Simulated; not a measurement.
# Re (P6_3/mmc) as a conductor: channels at the Fermi level, part 3 of 3

Is Re (P6_3/mmc) a good ballistic conductor?

unnamed code; plane-wave DFT, RPBE, PAW files; ballistic transport by layer matching (Landauer), zero bias.

So far, lead conductance per cell (G₀): step 3 (current along the normal of (001)) 1.31.

## 6. Current along the normal of (101)

The cell is set up so that its first two vectors span the (101) plane. A perfect crystal passes every channel, so the count of right-moving states at the Fermi level is the result.

This run holds the same structure in another cell (a 4.458 → 5.244 Å, b 4.782 → 2.761 Å, c 2.761 → 4.782 Å, β 90.0 → 117.1°, γ 90.0 → 74.7°).

The input, input.yaml:

```yaml
crystal:
  lattice:
    - [5.2438119608, 0.0, 0.0]
    - [0.7267629634, 2.663424907, 0.0]
    - [-2.1802888901, 0.5949306889, 4.2140773309]
  atoms:
    - { symbol: Re, position: [0.75, 0.125, 0.2083333333] }
    - { symbol: Re, position: [0.25, 0.375, 0.2916666667] }
    - { symbol: Re, position: [0.75, 0.625, 0.7083333333] }
    - { symbol: Re, position: [0.25, 0.875, 0.7916666667] }
hamiltonian:
  xc: rpbe
scf:
  occupations: { method: methfessel_paxton, width: 0.05 }
kpoints:
  mp_grid: { grid: [9, 15, 10] }
output:
  transmission:
    leads: [[0, 0]]
    kmesh: [18, 32]
    e_range: [-0.27, 0.27]
    de: 0.036
```

On the command line:

```console
$ dft run input.yaml --threads 2 --pin off --max-ram 4096MiB --backend cpu --events-out ev --progress --plain --runs-dir out
```

Numbers of over 12 decimals in the logs are rounded to 6 here.

What it wrote:

```text
Warning: crystal.symmetry: narrowed to the stabiliser of the k-point mesh — unitary ops 16 → 4; excluded 12 operations that carry a point of the 9×15×10 mesh (shift [0, 0, 0]) off the mesh (the run samples exactly the mesh kpoints.mp_grid names, as under crystal.symmetry.detect: false, and its converged state has the mesh's symmetry, not the crystal's; ε∞, the Born charges and the force constants of a linear response (`dielectric:` by the response, `phonons.method: dfpt`) are averaged over those of the crystal's operations that the state keeps within a tolerance, where `mesh_tensors`, `unaveraged_element` or `gamma_mean_max_change_ev_ang2` stands beside them; [rest of the remark cut]
Engine: dft, aarch64-unknown-linux-gnu
Pseudopotentials: kind: paw
Pseudopotential: Re, paw, valence charge 15, recommended cutoff 420 eV (normal), Re.paw
Functional definition: RPBE
  parameter kappa = 0.804
  parameter beta = 0.066725
  exchange = rpbe_x(kappa = kappa, mu = beta*pi^2/3)
  correlation = pbe_c(beta = beta)
Crystal: 4 atoms, lattice volume = 58.856 Å³
Basis set: ecut = 420 eV, 1153 PW (Γ)
Bands: 36, of which v1, the nominal top of the filled ones, is band 30 counted from 1 (29 counted from 0)
Symmetry: 4 space group operations
k-points: 676 of 1350
Non-local potential: Re, projectors of the file, l = 0: 3, l = 1: 2, l = 2: 2, l = 3: 1
PAW form: soft (Blöchl's): semilocal exchange-correlation on the pseudo side does not see the compensation charge
PAW frozen core: Re, regenerated for the run's functional, and the local potential with it (the file was generated under x = pbe(κ = 0.804, μ = 0.219515), c = pbe(β = 0.066725))
PAW one-centre angular grid: Re, 590 points (default); XC on 64 Gauss nodes
Initial density: superposition of atomic densities (neutral atoms: chi_scale 0, normalization atom), corrected by the library's trained network
Initial wavefunctions: pseudopotential atomic-orbital guess
Functional: x = rpbe, c = pbe(β = 0.066725)
SCF iter   1: F=—  HF=-43523.984825 eV  |F-HF|=—  |Δ(HF+E_count)|=         —  Δρ=7.95e-3  dr2=1.35e-2  ethr=1.77e-3  ⟨swp⟩=5.4  Hψ=83646  notcnv=0  defer=6
preconditioner: auto → Kerker (q_TF=auto, 2.737 Å⁻¹)  [metal: Δε(μ)=0.000 eV  Ē_g=5.459 eV  σ=0.050 eV  W_gap=0.01  n_scr=20 (ndim 8)  ℏωp=25.6 eV  f_vac=0.000  D(μ)=2.85/eV (n_scr^D=22)]
SCF iter   2: F=—  HF=-43523.990439 eV  |F-HF|=—  |Δ(HF+E_count)|=   5.61e-3  S|Δr|=    0.00e0  Δρ=4.74e-3  dr2=5.01e-3  ethr=2.26e-5  ⟨swp⟩=1.9  Hψ=32681  notcnv=0  defer=160
SCF iter   3: F=—  HF=-43523.992967 eV  |F-HF|=—  |Δ(HF+E_count)|=   2.53e-3  S|Δr|=    0.00e0  Δρ=3.85e-4  dr2=4.29e-5  ethr=8.35e-6  ⟨swp⟩=2.0  Hψ=32591  notcnv=0  defer=160
SCF iter   4: F=—  HF=-43523.992964 eV  |F-HF|=—  |Δ(HF+E_count)|=   3.27e-6  S|Δr|=    0.00e0  Δρ=5.96e-5  dr2=7.08e-7  ethr=7.15e-8  ⟨swp⟩=2.6  Hψ=41603  notcnv=0  defer=160
SCF iter   5: F=-43523.992965 eV  HF=-43523.992965 eV  |F-HF|=2.64e-8  |Δ(HF+E_count)|=   4.22e-7  S|Δr|=    0.00e0  Δρ=1.57e-5  dr2=5.72e-8  ethr=1.67e-10  ⟨swp⟩=5.3  Hψ=63303  notcnv=0
SCF 1 converged in 5 iterations: F = -43523.992965 eV  dr2 = 5.72e-8
[...]
transmission: 232 of 2320 steps passed
transmission: 464 of 2320 steps passed
[...]
transmission: 1624 of 2320 steps passed
WARN: the run was ended behind the SCF: a stop after 1696 completed steps of the transmission. The result of record stands; what else was asked for is given out only as far as it was finished by then, or is formed of that. The run will not end as completed
SCF converged after 5 iterations
Stability not checked: this state was not tested for a lower state beside it, because cold or Methfessel-Paxton smearing, or corrected tetrahedra, fill the levels in a way that the test cannot read (fill_not_monotonic; see scf.lower_state_search)
Free energy (F): -43523.992965 eV
Harris-Foulkes:  -43523.992965 eV  (|F-HF|=2.64e-8)
Internal energy: -43523.993050 eV  (E = F + TS)
E sigma→0 (E₀):  -43523.992986 eV
Entropy (-TS):   0.000086 eV (0.021 meV/atom)
Fermi energy:    24.058495 eV
--- Per-component energies (eV) ---
  E_band       = -281.708136
  E_kinetic    = 2166.442372
  E_local      = -3027.217408  (includes V_loc(G=0)·N_el)
  E_nonlocal   = 190.800046
  E_hartree    = 1087.903415
  E_xc         = -1618.685919
  E_vxc        = -1216.516690  (∫ρ·V_xc dr)
  E_paw        = -34685.972154  (= ΣΔE_a)
  E_vpaw       = -571.021217  (= ΣTr[D̂ρ^β])
  E_aug_tail   = -0.000302  (compensation charges beyond the density's cutoff)
  E_ewald      = -7637.190400
  E_core_change = -0.072700  (= ΣΔE_core)
  E_smearing   = 0.000086  (= −TS)
  E_closure    = -0.000000  (closes the sum)
  Σ components = -43523.992965   (vs F -43523.992965, Δ=0.00e0)
--- Band table (eV; the first three rows and the last of 676) ---
  k-point 0: bands = [... 26 lower, 23.3399, 24.2678, 24.2679, 24.4669, 24.4673, 24.6559, 24.9673, 24.9675, ... 2 higher]
  k-point 1: bands = [... 26 lower, 23.4074, 24.0549, 24.0873, 24.2343, 24.3545, 24.3705, 24.9041, 25.1107, ... 2 higher]
  k-point 2: bands = [... 26 lower, 23.5427, 23.5922, 23.6182, 23.7106, 24.1972, 24.3095, 24.5747, 25.2807, ... 2 higher]
  k-point 675: bands = [... 26 lower, 22.4591, 22.6113, 22.6826, 23.1379, 23.4328, 26.1670, 26.2577, 26.9611, ... 2 higher]
Error: SIGTERM received: cancelled by the caller after 1696 completed steps of the transmission, in an analysis behind the self-consistent cycle: that cycle's result was reported, and what else the deck asks for behind it is given out only as far as it was finished by then, or is formed of that: a resume of the run directory makes the rest
```

Wall time 33 min (2 threads of Arm Neoverse N1, shared host); peak memory 1.1 GiB.

The run was cut off at the time limit after its SCF cycle had converged; no result of it is taken.

The program's message: “Error: SIGTERM received: cancelled by the caller after 1696 completed steps of the transmission, in an analysis behind the self-consistent cycle: that cycle's result was reported, and what else the de …”

## 7. Sums over the Fermi surface

This step: plane-wave DFT, RPBE, PAW files; ballistic transport by layer matching (Landauer), zero bias; Drude sums at 300 K from the states by energy.

This step gave:

```yaml
neutral_level: 0.009812 eV from the run's Fermi level
dos_at_the_fermi_level: 1.509 states/eV a cell
dos_at_the_fermi_level_per_atom: 0.7544 states/eV an atom
plasma_energies: 6.955, 6.955, 8.726 eV
r_m_s_fermi_speed: 655840 m/s
resistivity_x_relaxation_time_principal_values: 6.43e-22, 1.01e-21, 1.01e-21 Ω m s
resistivity_x_relaxation_time: 8.49e-22 Ω m s
```

Conductivity over relaxation time, 300 K, Cartesian axes of the cell (S/(m s)):

```
 988711000000000032768                   7023                      0
                  7023  988711000000000032768                      0
                     0                      0 1556030000000000065536
```

The density of states, thermal kernel of 300 K by energy, zero at the neutral level; read off at these points:

```
energy (eV)  density of states, thermal kernel of 300 K (states/eV a cell)
      -1.50                                                           2.39
      -1.40                                                           2.45
      -1.30                                                           2.56
      -1.20                                                           2.65
      -1.10                                                           2.66
      -1.00                                                           2.69
      -0.90                                                           2.80
      -0.80                                                           3.14
      -0.75                                                           3.17
      -0.65                                                           2.88
      -0.55                                                           2.50
      -0.45                                                           2.20
      -0.35                                                           2.07
      -0.25                                                           1.99
      -0.15                                                           1.94
      -0.05                                                           1.60
       0.00                                                           1.51
       0.05                                                           1.49
       0.15                                                           1.50
       0.25                                                           1.49
       0.35                                                           1.42
       0.45                                                           1.35
       0.55                                                           1.31
       0.65                                                           1.28
       0.80                                                           1.24
       0.90                                                           1.22
       1.00                                                           1.20
       1.10                                                           1.18
       1.20                                                           1.16
       1.30                                                           1.14
       1.40                                                           1.13
       1.50                                                           1.11
```

Squared plasma energy against chemical potential, zero at the neutral level:

```
chemical potential (eV)  xx = yy (eV²)  zz (eV²)
                  -1.50           66.8      59.0
                  -1.35           71.6      61.2
                  -1.20           73.6      65.7
                  -1.05           72.5      66.4
                  -0.95           72.8      67.4
                  -0.80           71.3      72.5
                  -0.65           69.2      72.6
                  -0.50           64.9      75.9
                  -0.35           60.0      76.8
                  -0.20           53.2      75.0
                  -0.05           49.0      75.7
                   0.00           48.4      76.1
                   0.05           47.9      76.7
                   0.20           46.5      78.5
                   0.35           45.9      80.3
                   0.50           46.6      82.1
                   0.65           48.4      86.5
                   0.80           49.7      88.0
                   0.95           51.0      87.4
                   1.05           52.2      86.7
                   1.20           54.4      85.7
                   1.35           57.0      84.7
                   1.50           60.1      84.1
```

The last column is rho x lambda for a spherical Fermi surface alone. Sharvin, by row:

```
   run  G per area (S/m²)  0.75 / (G per area) (Ω m²)
hkl001            1.54e15                    4.86e-16
hkl100            1.14e15                    6.58e-16
hkl110            1.13e15                    6.63e-16
```

## 8. What came out

```yaml
sharvin_conductance_along_the_normal_of_001: 1.5e15 S/m²
sharvin_conductance_along_the_normal_of_100: 1.1e15 S/m²
sharvin_conductance_along_the_normal_of_110: 1.1e15 S/m²
dos_at_the_fermi_level_per_atom: 0.754 states/eV an atom
r_m_s_fermi_speed: 6.6e5 m/s
resistivity_x_relaxation_time: 8.5e-22 Ω m s
```

What this shows: Re (P6_3/mmc) conducts ballistically at 1.1 to 1.5×10¹⁵ S/m², near copper's free-electron value, G0 k_F²/4π = 1.14×10¹⁵ S/m² for k_F = 1.36 Å⁻¹. The mean over these directions is 1.3×10¹⁵ S/m²; for a spherical Fermi surface 3/(4 G/A) would give ρλ = 5.9×10⁻¹⁶ Ω m², and narrow wires want a small ρλ. The best direction conducts 36 % more than the worst, well beyond the error estimate of up to 8.2 % for each. This Fermi surface has several sheets, so the spherical formula is a guide alone. Not obtained: the (101) direction, whose run ended before the conductance. With the measured resistivity, 17.2 µΩ cm at 273 K (CRC Handbook of Chemistry and Physics, 84th ed., 2003, Electrical Resistivity of Pure Metals), ρτ gives a relaxation time of 4.9 fs and a mean free path near 3.2 nm. A ballistic conductance counts channels; it says nothing of how often electrons scatter. Spin-orbit coupling is left out, which matters for Re. The program's error estimates for the conductances, leads' steps apart, run from 3.3 to 8.2 %.

[Logs are printed without paths, hosts, clocks, repeated set-up lines and the standing remarks that a program may print on its own settings, such as how far it seeks lower states.]

[Hosts, paths, dates, database ids (printed as entryN), source tags and the programs' standing remarks are cut or masked in the printed files.]
